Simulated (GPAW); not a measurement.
**SiC (Moissanite): what the settings do to the optical spectrum**

How far do the settings move the optical read-outs of SiC (Moissanite)?

Method: DFT, PBE, plane-wave PAW (GPAW data sets), scalar-relativistic, RPA, optical limit, in GPAW 26.7.0.

This is a report of a sequence of runs, with most program output left out.

## Step 1: The structure

The structure is hexagonal, space group P6_3mc (No. 186). The conventional cell has a = 3.076 Å, b = 3.076 Å, c = 5.048 Å, α = 90.00°, β = 90.00°, γ = 120.00°. Si has 4 C at 1.87 to 1.94 Å nearest. C has 4 Si at 1.87 to 1.94 Å nearest. Farther neighbours are not listed.

Coordinates:

```cif
data_structure
_symmetry_space_group_name_H-M 'P 1'
_symmetry_Int_Tables_number 1
_cell_length_a 3.0760
_cell_length_b 3.0760
_cell_length_c 5.0480
_cell_angle_alpha 90.000
_cell_angle_beta 90.000
_cell_angle_gamma 120.000
_cell_volume 41.36
loop_
_atom_site_label
_atom_site_type_symbol
_atom_site_fract_x
_atom_site_fract_y
_atom_site_fract_z
_atom_site_occupancy
Si1 Si 0.66667 0.33333 0.50000 1
Si2 Si 0.33333 0.66667 0.00000 1
C3 C 0.66667 0.33333 0.88500 1
C4 C 0.33333 0.66667 0.38500 1
```

## Step 2: Ground state

First the ground state: is it a metal or has it a gap?

This step: DFT, PBE, plane-wave PAW (GPAW data sets), scalar-relativistic, ground state (GPAW 26.7.0).

File gs.py:

```python
from ase import Atoms
from ase.dft.bandgap import bandgap
from gpaw import GPAW, PW, FermiDirac

atoms = Atoms(['Si', 'Si', 'C', 'C'],
              cell=[[3.076000000000, 0.000000000000, 0.000000000000],
                    [-1.538000000000, 2.663894142000, 0.000000000000],
                    [0.000000000000, 0.000000000000, 5.048000000000]],
              scaled_positions=[[0.666666666700, 0.333333333300, 0.500000000000],
                                [0.333333333300, 0.666666666700, 0.000000000000],
                                [0.666666666700, 0.333333333300, 0.885000000000],
                                [0.333333333300, 0.666666666700, 0.385000000000]],
              pbc=[True, True, True])
atoms.calc = GPAW(mode=PW(500), xc='PBE', kpts={'size': (9, 9, 5), 'gamma': True},
                  occupations=FermiDirac(0.05), maxiter=150, txt='gs.txt')
print('energy (eV)', atoms.get_potential_energy())
print('Fermi level (eV)', atoms.calc.get_fermi_level())
print('valence electrons', atoms.calc.get_number_of_electrons())
print('gap (eV)', bandgap(atoms.calc, output=None)[0])
print('direct gap (eV)', bandgap(atoms.calc, direct=True, output=None)[0])
atoms.calc.write('gs.gpw')
```

On the command line:

```console
OMP_NUM_THREADS=1 python gs.py
```

Run time: 6.4 s. Hardware: 1 thread of AMD EPYC 9R14 (Zen 4), shared host; peak memory 0.16 GiB.

Read-outs, printed or worked out from the files:

```
energy                 : -29.88 eV
Fermi energy           : 9.895 eV
gap on the k-mesh      : 2.315 eV
direct gap on the mesh : 4.106 eV
electrons              : 16
```

There is a gap, 2.32 eV on this mesh (points off the mesh can give less), so no carriers' term is needed.

## Step 3: Bands for the response

At the fixed density, many empty bands are solved on the mesh of the response, since the spectrum sums over them.

This step: DFT, PBE, plane-wave PAW (GPAW data sets), scalar-relativistic, bands at fixed density (GPAW 26.7.0).

File nscf.py:

```python
from ase.dft.bandgap import bandgap
from gpaw import GPAW, FermiDirac

calc = GPAW('gs.gpw').fixed_density(kpts={'size': (12, 12, 6), 'gamma': True}, nbands=35, convergence={'bands': 29},
                                    occupations=FermiDirac(0.001), txt='nscf.txt')
print('gap (eV)', bandgap(calc, output=None)[0])
print('direct gap (eV)', bandgap(calc, direct=True, output=None)[0])
print('top band over the Fermi level (eV)', min(calc.get_eigenvalues(kpt=k)[28] for k in range(len(calc.get_ibz_k_points()))) - calc.get_fermi_level())
calc.write('full.gpw', mode='all')
```

On the command line:

```console
OMP_NUM_THREADS=1 python nscf.py
```

Run time: 34 s. Hardware: 1 thread; peak memory 0.23 GiB.

This step gave:

```
direct gap on the mesh : 4.070 eV
```

## Step 4: Dielectric function, RPA

Transitions between filled and empty bands, summed over the zone, give the optical response, so mesh, band count and broadening shape it.

The induced potential is part of this response.

This step: DFT, PBE, plane-wave PAW (GPAW data sets), scalar-relativistic, RPA, optical limit (GPAW 26.7.0).

File df.py:

```python
from gpaw.response.df import DielectricFunction

df = DielectricFunction('full.gpw', frequencies={'type': 'nonlinear', 'domega0': 0.03, 'omega2': 8},
                        ecut=50,
                        eta=0.15,
                        nbands=29,
                        txt='df.txt')
for direction in ['x', 'z']:
    df.get_dielectric_function(xc='RPA', direction=direction, filename=f'df_{direction}.csv')
```

On the command line:

```console
OMP_NUM_THREADS=1 python df.py
```

Elapsed: 4.9 s, on 1 thread; peak memory 0.23 GiB.

Read-outs, printed or worked out from the files:

```
electronic dielectric constant ε∞, mean over x, y and z (by symmetry where fewer were run) : 6.799
main peak of Im epsilon, first axis                                                        : 6.275 eV
```

Values under the direct gap are tails of Lorentzian lines. Im ε against photon energy; read off at these points:

```csv
photon energy (eV),E ∥ x,E ∥ z
0.000,0,0
0.250,0.00764,0.00964
0.500,0.0154,0.0195
0.750,0.0234,0.0297
1.000,0.0318,0.0405
1.250,0.0408,0.0521
1.500,0.0505,0.0649
1.750,0.0613,0.0793
2.000,0.0733,0.0956
2.250,0.0869,0.115
2.500,0.103,0.138
2.750,0.122,0.165
3.000,0.144,0.201
3.250,0.172,0.246
3.500,0.208,0.309
3.750,0.256,0.399
4.000,0.323,0.543
4.250,0.428,0.808
4.500,0.630,1.47
4.750,1.11,3.98
5.000,2.32,8.00
5.250,2.92,6.44
5.500,4.39,9.52
5.750,7.71,11.0
6.000,13.1,12.9
6.250,15.8,16.5
6.282,15.9,17.3
6.387,15.0,19.8
6.500,13.7,17.8
6.750,14.1,13.1
7.000,14.2,12.3
7.250,15.0,14.4
7.323,15.2,14.3
7.500,13.2,14.6
7.750,10.9,12.4
8.000,10.9,9.30
8.250,10.7,9.53
8.500,9.95,8.28
8.750,9.35,8.24
9.000,9.09,7.93
9.250,8.66,7.60
9.500,6.20,6.76
9.750,6.15,5.40
10.000,6.03,4.90
10.250,4.85,4.94
10.500,4.90,3.79
10.750,5.18,4.04
11.000,4.41,3.68
11.250,3.71,2.91
11.500,3.46,2.96
11.750,3.35,3.35
12.000,3.08,3.34
12.250,2.62,2.74
12.500,2.19,2.23
12.750,2.34,2.24
13.000,2.27,2.42
13.250,2.17,2.22
13.500,2.07,2.23
13.750,1.95,1.91
```

The Im ε (E ∥ x) has its highest peak at 6.28 eV. 

## Step 5: Scissors of 0.4 eV

The gap is opened by hand; the transitions move up and the static response falls.

Changes to df.py since step 4:

```diff
@@ -6,2 +6,3 @@
                         nbands=29,
+                        eshift=0.4,
                         txt='df.txt')
```

On the command line:

```console
OMP_NUM_THREADS=1 python df.py
```

The job ended after 4.8 s (1 thread; peak memory 0.23 GiB).

This step gave:

* electronic dielectric constant ε∞, mean over x, y and z (by symmetry where fewer were run): 6.511
* main peak of Im epsilon, first axis: 6.675 eV

The runs together, line E ∥ x. The Im ε, E ∥ x by photon energy; read off at these points:

```csv
photon energy (eV),base run,scissors of 0.4 eV
0.000,0,0
0.250,0.00764,0.00646
0.500,0.0154,0.0130
0.750,0.0234,0.0197
1.000,0.0318,0.0268
1.250,0.0408,0.0342
1.500,0.0505,0.0422
1.750,0.0613,0.0509
2.000,0.0733,0.0605
2.250,0.0869,0.0713
2.500,0.103,0.0835
2.750,0.122,0.0976
3.000,0.144,0.114
3.250,0.172,0.134
3.500,0.208,0.158
3.750,0.256,0.189
4.000,0.323,0.229
4.250,0.428,0.283
4.500,0.630,0.362
4.750,1.11,0.495
5.000,2.32,0.769
5.250,2.92,1.50
5.500,4.39,2.62
5.750,7.71,3.45
6.000,13.1,5.33
6.250,15.8,10.0
6.282,15.9,10.8
6.500,13.7,14.2
6.656,13.7,15.9
6.750,14.1,15.4
7.000,14.2,13.6
7.250,15.0,14.3
7.323,15.2,14.1
7.500,13.2,14.4
7.750,10.9,15.1
8.000,10.9,12.1
8.250,10.7,10.7
8.500,9.95,10.9
8.750,9.35,10.3
9.000,9.09,9.79
9.250,8.66,8.82
9.500,6.20,9.37
9.750,6.15,7.57
10.000,6.03,5.99
10.250,4.85,6.20
10.500,4.90,5.60
10.750,5.18,4.74
11.000,4.41,5.09
11.250,3.71,4.94
11.500,3.46,4.15
11.750,3.35,3.60
12.000,3.08,3.43
12.250,2.62,3.13
12.500,2.19,3.04
12.750,2.34,2.37
13.000,2.27,2.21
13.250,2.17,2.39
13.500,2.07,2.19
13.750,1.95,2.19
```

ε∞ goes from 6.80 to 6.51 and the main peak goes from 6.27 to 6.68 eV, at about the same cost with the bands' step included (this step alone took 4.8 s, against 4.9 s).

## Step 6: Scissors of 0.8 eV

A scissors shift moves all empty bands up rigidly, as a cheap stand-in for the quasiparticle correction.

Changes to df.py since step 5:

```diff
@@ -6,3 +6,3 @@
                         nbands=29,
-                        eshift=0.4,
+                        eshift=0.8,
                         txt='df.txt')
```

On the command line:

```console
OMP_NUM_THREADS=1 python df.py
```

Run time: 4.8 s. Hardware: 1 thread; peak memory 0.23 GiB.

This step gave:

* electronic dielectric constant ε∞, mean over x, y and z (by symmetry where fewer were run): 6.252
* main peak of Im epsilon, first axis: 7.072 eV

The runs together, line E ∥ x. Table of Im ε, E ∥ x by photon energy; read off at these points:

```csv
photon energy (eV),base run,scissors of 0.8 eV
0.000,0,0
0.250,0.00764,0.00552
0.500,0.0154,0.0111
0.750,0.0234,0.0168
1.000,0.0318,0.0228
1.250,0.0408,0.0290
1.500,0.0505,0.0357
1.750,0.0613,0.0429
2.000,0.0733,0.0507
2.250,0.0869,0.0594
2.500,0.103,0.0691
2.750,0.122,0.0801
3.000,0.144,0.0927
3.250,0.172,0.108
3.500,0.208,0.125
3.750,0.256,0.146
4.000,0.323,0.173
4.250,0.428,0.206
4.500,0.630,0.251
4.750,1.11,0.313
5.000,2.32,0.408
5.250,2.92,0.583
5.500,4.39,0.975
5.750,7.71,2.05
6.000,13.1,2.75
6.250,15.8,4.04
6.282,15.9,4.25
6.500,13.7,6.77
6.750,14.1,12.3
7.000,14.2,15.4
7.097,14.4,15.9
7.250,15.0,14.1
7.323,15.2,13.6
7.500,13.2,13.9
7.750,10.9,14.1
8.000,10.9,14.7
8.250,10.7,13.9
8.500,9.95,11.3
8.750,9.35,10.8
9.000,9.09,10.9
9.250,8.66,10.0
9.500,6.20,9.59
9.750,6.15,8.87
10.000,6.03,9.03
10.250,4.85,6.54
10.500,4.90,6.13
10.750,5.18,6.14
11.000,4.41,5.08
11.250,3.71,4.86
11.500,3.46,5.20
11.750,3.35,4.60
12.000,3.08,3.85
12.250,2.62,3.52
12.500,2.19,3.45
12.750,2.34,3.06
13.000,2.27,2.78
13.250,2.17,2.23
13.500,2.07,2.31
13.750,1.95,2.33
```

ε∞ goes from 6.80 to 6.25 and the main peak goes from 6.27 to 7.07 eV, at about the same cost with the bands' step included (this step alone took 4.8 s, against 4.9 s).

## Step 7: Scissors of 1.2 eV

Changes to df.py since step 6:

```diff
@@ -6,3 +6,3 @@
                         nbands=29,
-                        eshift=0.8,
+                        eshift=1.2,
                         txt='df.txt')
```

On the command line:

```console
OMP_NUM_THREADS=1 python df.py
```

Elapsed: 4.9 s, on 1 thread; peak memory 0.23 GiB.

This step gave:

```
electronic dielectric constant ε∞, mean over x, y and z (by symmetry where fewer were run) : 6.018
main peak of Im epsilon, first axis                                                        : 7.472 eV
```

The runs together, line E ∥ x. Im ε, E ∥ x against photon energy; read off at these points:

```csv
photon energy (eV),base run,scissors of 1.2 eV
0.000,0,0
0.250,0.00764,0.00475
0.500,0.0154,0.00956
0.750,0.0234,0.0145
1.000,0.0318,0.0196
1.250,0.0408,0.0249
1.500,0.0505,0.0305
1.750,0.0613,0.0365
2.000,0.0733,0.0430
2.250,0.0869,0.0501
2.500,0.103,0.0580
2.750,0.122,0.0668
3.000,0.144,0.0767
3.250,0.172,0.0881
3.500,0.208,0.101
3.750,0.256,0.117
4.000,0.323,0.136
4.250,0.428,0.159
4.500,0.630,0.188
4.750,1.11,0.225
5.000,2.32,0.275
5.250,2.92,0.348
5.500,4.39,0.466
5.750,7.71,0.700
6.000,13.1,1.29
6.250,15.8,2.52
6.282,15.9,2.61
6.500,13.7,3.18
6.750,14.1,4.83
7.000,14.2,8.81
7.250,15.0,13.7
7.323,15.2,14.5
7.500,13.2,15.9
7.750,10.9,13.6
8.000,10.9,14.3
8.250,10.7,14.3
8.500,9.95,15.1
8.750,9.35,12.7
9.000,9.09,10.7
9.250,8.66,11.0
9.500,6.20,10.6
9.750,6.15,9.90
10.000,6.03,9.08
10.250,4.85,9.30
10.500,4.90,8.18
10.750,5.18,6.07
11.000,4.41,6.21
11.250,3.71,5.87
11.500,3.46,4.78
11.750,3.35,5.00
12.000,3.08,5.09
12.250,2.62,4.31
12.500,2.19,3.66
12.750,2.34,3.43
13.000,2.27,3.26
13.250,2.17,3.11
13.500,2.07,2.50
13.750,1.95,2.21
```

ε∞ goes from 6.80 to 6.02 and the main peak goes from 6.27 to 7.47 eV, at about the same cost with the bands' step included (this step alone took 4.9 s, against 4.9 s).

## Step 8: Scissors of 1.6 eV

Changes to df.py since step 7:

```diff
@@ -6,3 +6,3 @@
                         nbands=29,
-                        eshift=1.2,
+                        eshift=1.6,
                         txt='df.txt')
```

On the command line:

```console
OMP_NUM_THREADS=1 python df.py
```

Elapsed: 4.9 s, on 1 thread; peak memory 0.23 GiB.

This step gave:

| Quantity | Value |
| --- | --- |
| electronic dielectric constant ε∞, mean over x, y and z (by symmetry where fewer were run) | 5.804 |
| main peak of Im epsilon, first axis | 7.874 eV |

The runs together, line E ∥ x. Table of Im ε, E ∥ x by photon energy; read off at these points:

```csv
photon energy (eV),base run,scissors of 1.6 eV
0.000,0,0
0.250,0.00764,0.00413
0.500,0.0154,0.00830
0.750,0.0234,0.0126
1.000,0.0318,0.0169
1.250,0.0408,0.0215
1.500,0.0505,0.0263
1.750,0.0613,0.0314
2.000,0.0733,0.0369
2.250,0.0869,0.0428
2.500,0.103,0.0493
2.750,0.122,0.0565
3.000,0.144,0.0645
3.250,0.172,0.0735
3.500,0.208,0.0838
3.750,0.256,0.0957
4.000,0.323,0.110
4.250,0.428,0.126
4.500,0.630,0.147
4.750,1.11,0.171
5.000,2.32,0.203
5.250,2.92,0.245
5.500,4.39,0.302
5.750,7.71,0.389
6.000,13.1,0.541
6.250,15.8,0.867
6.282,15.9,0.933
6.500,13.7,1.76
6.750,14.1,2.66
7.000,14.2,3.75
7.250,15.0,5.99
7.323,15.2,7.19
7.500,13.2,11.2
7.750,10.9,14.8
7.847,10.6,15.9
8.000,10.9,14.8
8.250,10.7,13.7
8.500,9.95,14.2
8.750,9.35,14.6
9.000,9.09,14.6
9.250,8.66,11.7
9.500,6.20,10.7
9.750,6.15,10.9
10.000,6.03,10.1
10.250,4.85,9.73
10.500,4.90,8.79
10.750,5.18,9.28
11.000,4.41,7.04
11.250,3.71,6.05
11.500,3.46,6.23
11.750,3.35,5.35
12.000,3.08,4.81
12.250,2.62,5.20
12.500,2.19,4.78
12.750,2.34,4.02
13.000,2.27,3.58
13.250,2.17,3.46
13.500,2.07,3.09
13.750,1.95,2.94
```

ε∞ goes from 6.80 to 5.80 and the main peak goes from 6.27 to 7.87 eV, at about the same cost with the bands' step included (this step alone took 4.9 s, against 4.9 s).

## Step 9: Scissors of 2 eV

Changes to df.py since step 8:

```diff
@@ -6,3 +6,3 @@
                         nbands=29,
-                        eshift=1.6,
+                        eshift=2.0,
                         txt='df.txt')
```

On the command line:

```console
OMP_NUM_THREADS=1 python df.py
```

Run time: 4.9 s. Hardware: 1 thread; peak memory 0.23 GiB.

Read-outs, printed or worked out from the files:

| Quantity | Value |
| --- | --- |
| electronic dielectric constant ε∞, mean over x, y and z (by symmetry where fewer were run) | 5.610 |
| main peak of Im epsilon, first axis | 8.276 eV |

The runs together, line E ∥ x. Table of Im ε, E ∥ x by photon energy; read off at these points:

```csv
photon energy (eV),base run,scissors of 2 eV
0.00,0,0
0.50,0.0154,0.00726
1.00,0.0318,0.0148
1.50,0.0505,0.0229
2.00,0.0733,0.0319
2.50,0.103,0.0423
3.00,0.144,0.0549
3.50,0.208,0.0704
4.00,0.323,0.0906
4.50,0.630,0.118
5.00,2.32,0.158
5.50,4.39,0.220
6.00,13.1,0.334
6.28,15.9,0.456
6.50,13.7,0.640
7.00,14.2,2.33
7.32,15.2,3.29
7.50,13.2,4.41
8.00,10.9,13.1
8.27,10.7,15.9
8.50,9.95,13.8
9.00,9.09,14.3
9.50,6.20,13.3
10.00,6.03,10.9
10.50,4.90,9.99
11.00,4.41,9.13
11.50,3.46,6.26
12.00,3.08,6.06
12.50,2.19,4.93
13.00,2.27,4.45
13.50,2.07,3.49
```

ε∞ goes from 6.80 to 5.61 and the main peak goes from 6.27 to 8.28 eV, at about the same cost with the bands' step included (this step alone took 4.9 s, against 4.9 s).

## Step 10: Runs side by side

Times include the step that made the bands; memory is that of the last step alone.

Times are for 1 thread of AMD EPYC 9R14 (Zen 4), shared host. Results by setting:

```csv
no.,run,"electronic dielectric constant ε∞, mean over x, y and z (by symmetry where fewer were run)","main peak of Im epsilon, first axis (eV)",time,memory (GiB)
1,"dielectric function, RPA",6.799,6.275,39 s,0.23
2,scissors of 0.4 eV,6.511,6.675,39 s,0.23
3,scissors of 0.8 eV,6.252,7.072,39 s,0.23
4,scissors of 1.2 eV,6.018,7.472,39 s,0.23
5,scissors of 1.6 eV,5.804,7.874,39 s,0.23
6,scissors of 2 eV,5.610,8.276,39 s,0.23
```

## Step 11: What came out

```yaml
electronic_dielectric_constant_eps_infinity_mean_over_x_y_and_z_by_symmetry_where_fewer_were_run_rpa: 6.80
main_peak_of_im_epsilon_first_axis: 6.27 eV
```

In words: ε∞ moves most in “scissors of 2 eV” (-17 %), “scissors of 1.6 eV” (-15 %) and “scissors of 1.2 eV” (-11 %). On the mesh the gap is 2.32 eV and the least direct gap 4.07 eV, so on this mesh the band edges lie at different points. Across the runs of step 10 the electronic dielectric constant ε∞, mean over x, y and z (by symmetry where fewer were run) runs from 5.61 (scissors of 2 eV) to 6.80 (dielectric function, RPA). Excitons and phonon-assisted transitions are missing; PBE gaps are as a rule too small, which pulls the onset down and ε∞ up. The sum runs over mesh points, so small or evenly spaced maxima can still be ripples of the mesh.

[Machine, clock and banner lines and Python warnings are left out of the logs.]

[Logs are printed without paths, hosts, clocks, repeated set-up lines and the standing remarks that a program may print on its own settings, such as how far it seeks lower states.]

[Hosts, paths, dates, database ids (printed as entryN), source tags and the programs' standing remarks are cut or masked in the printed files.]
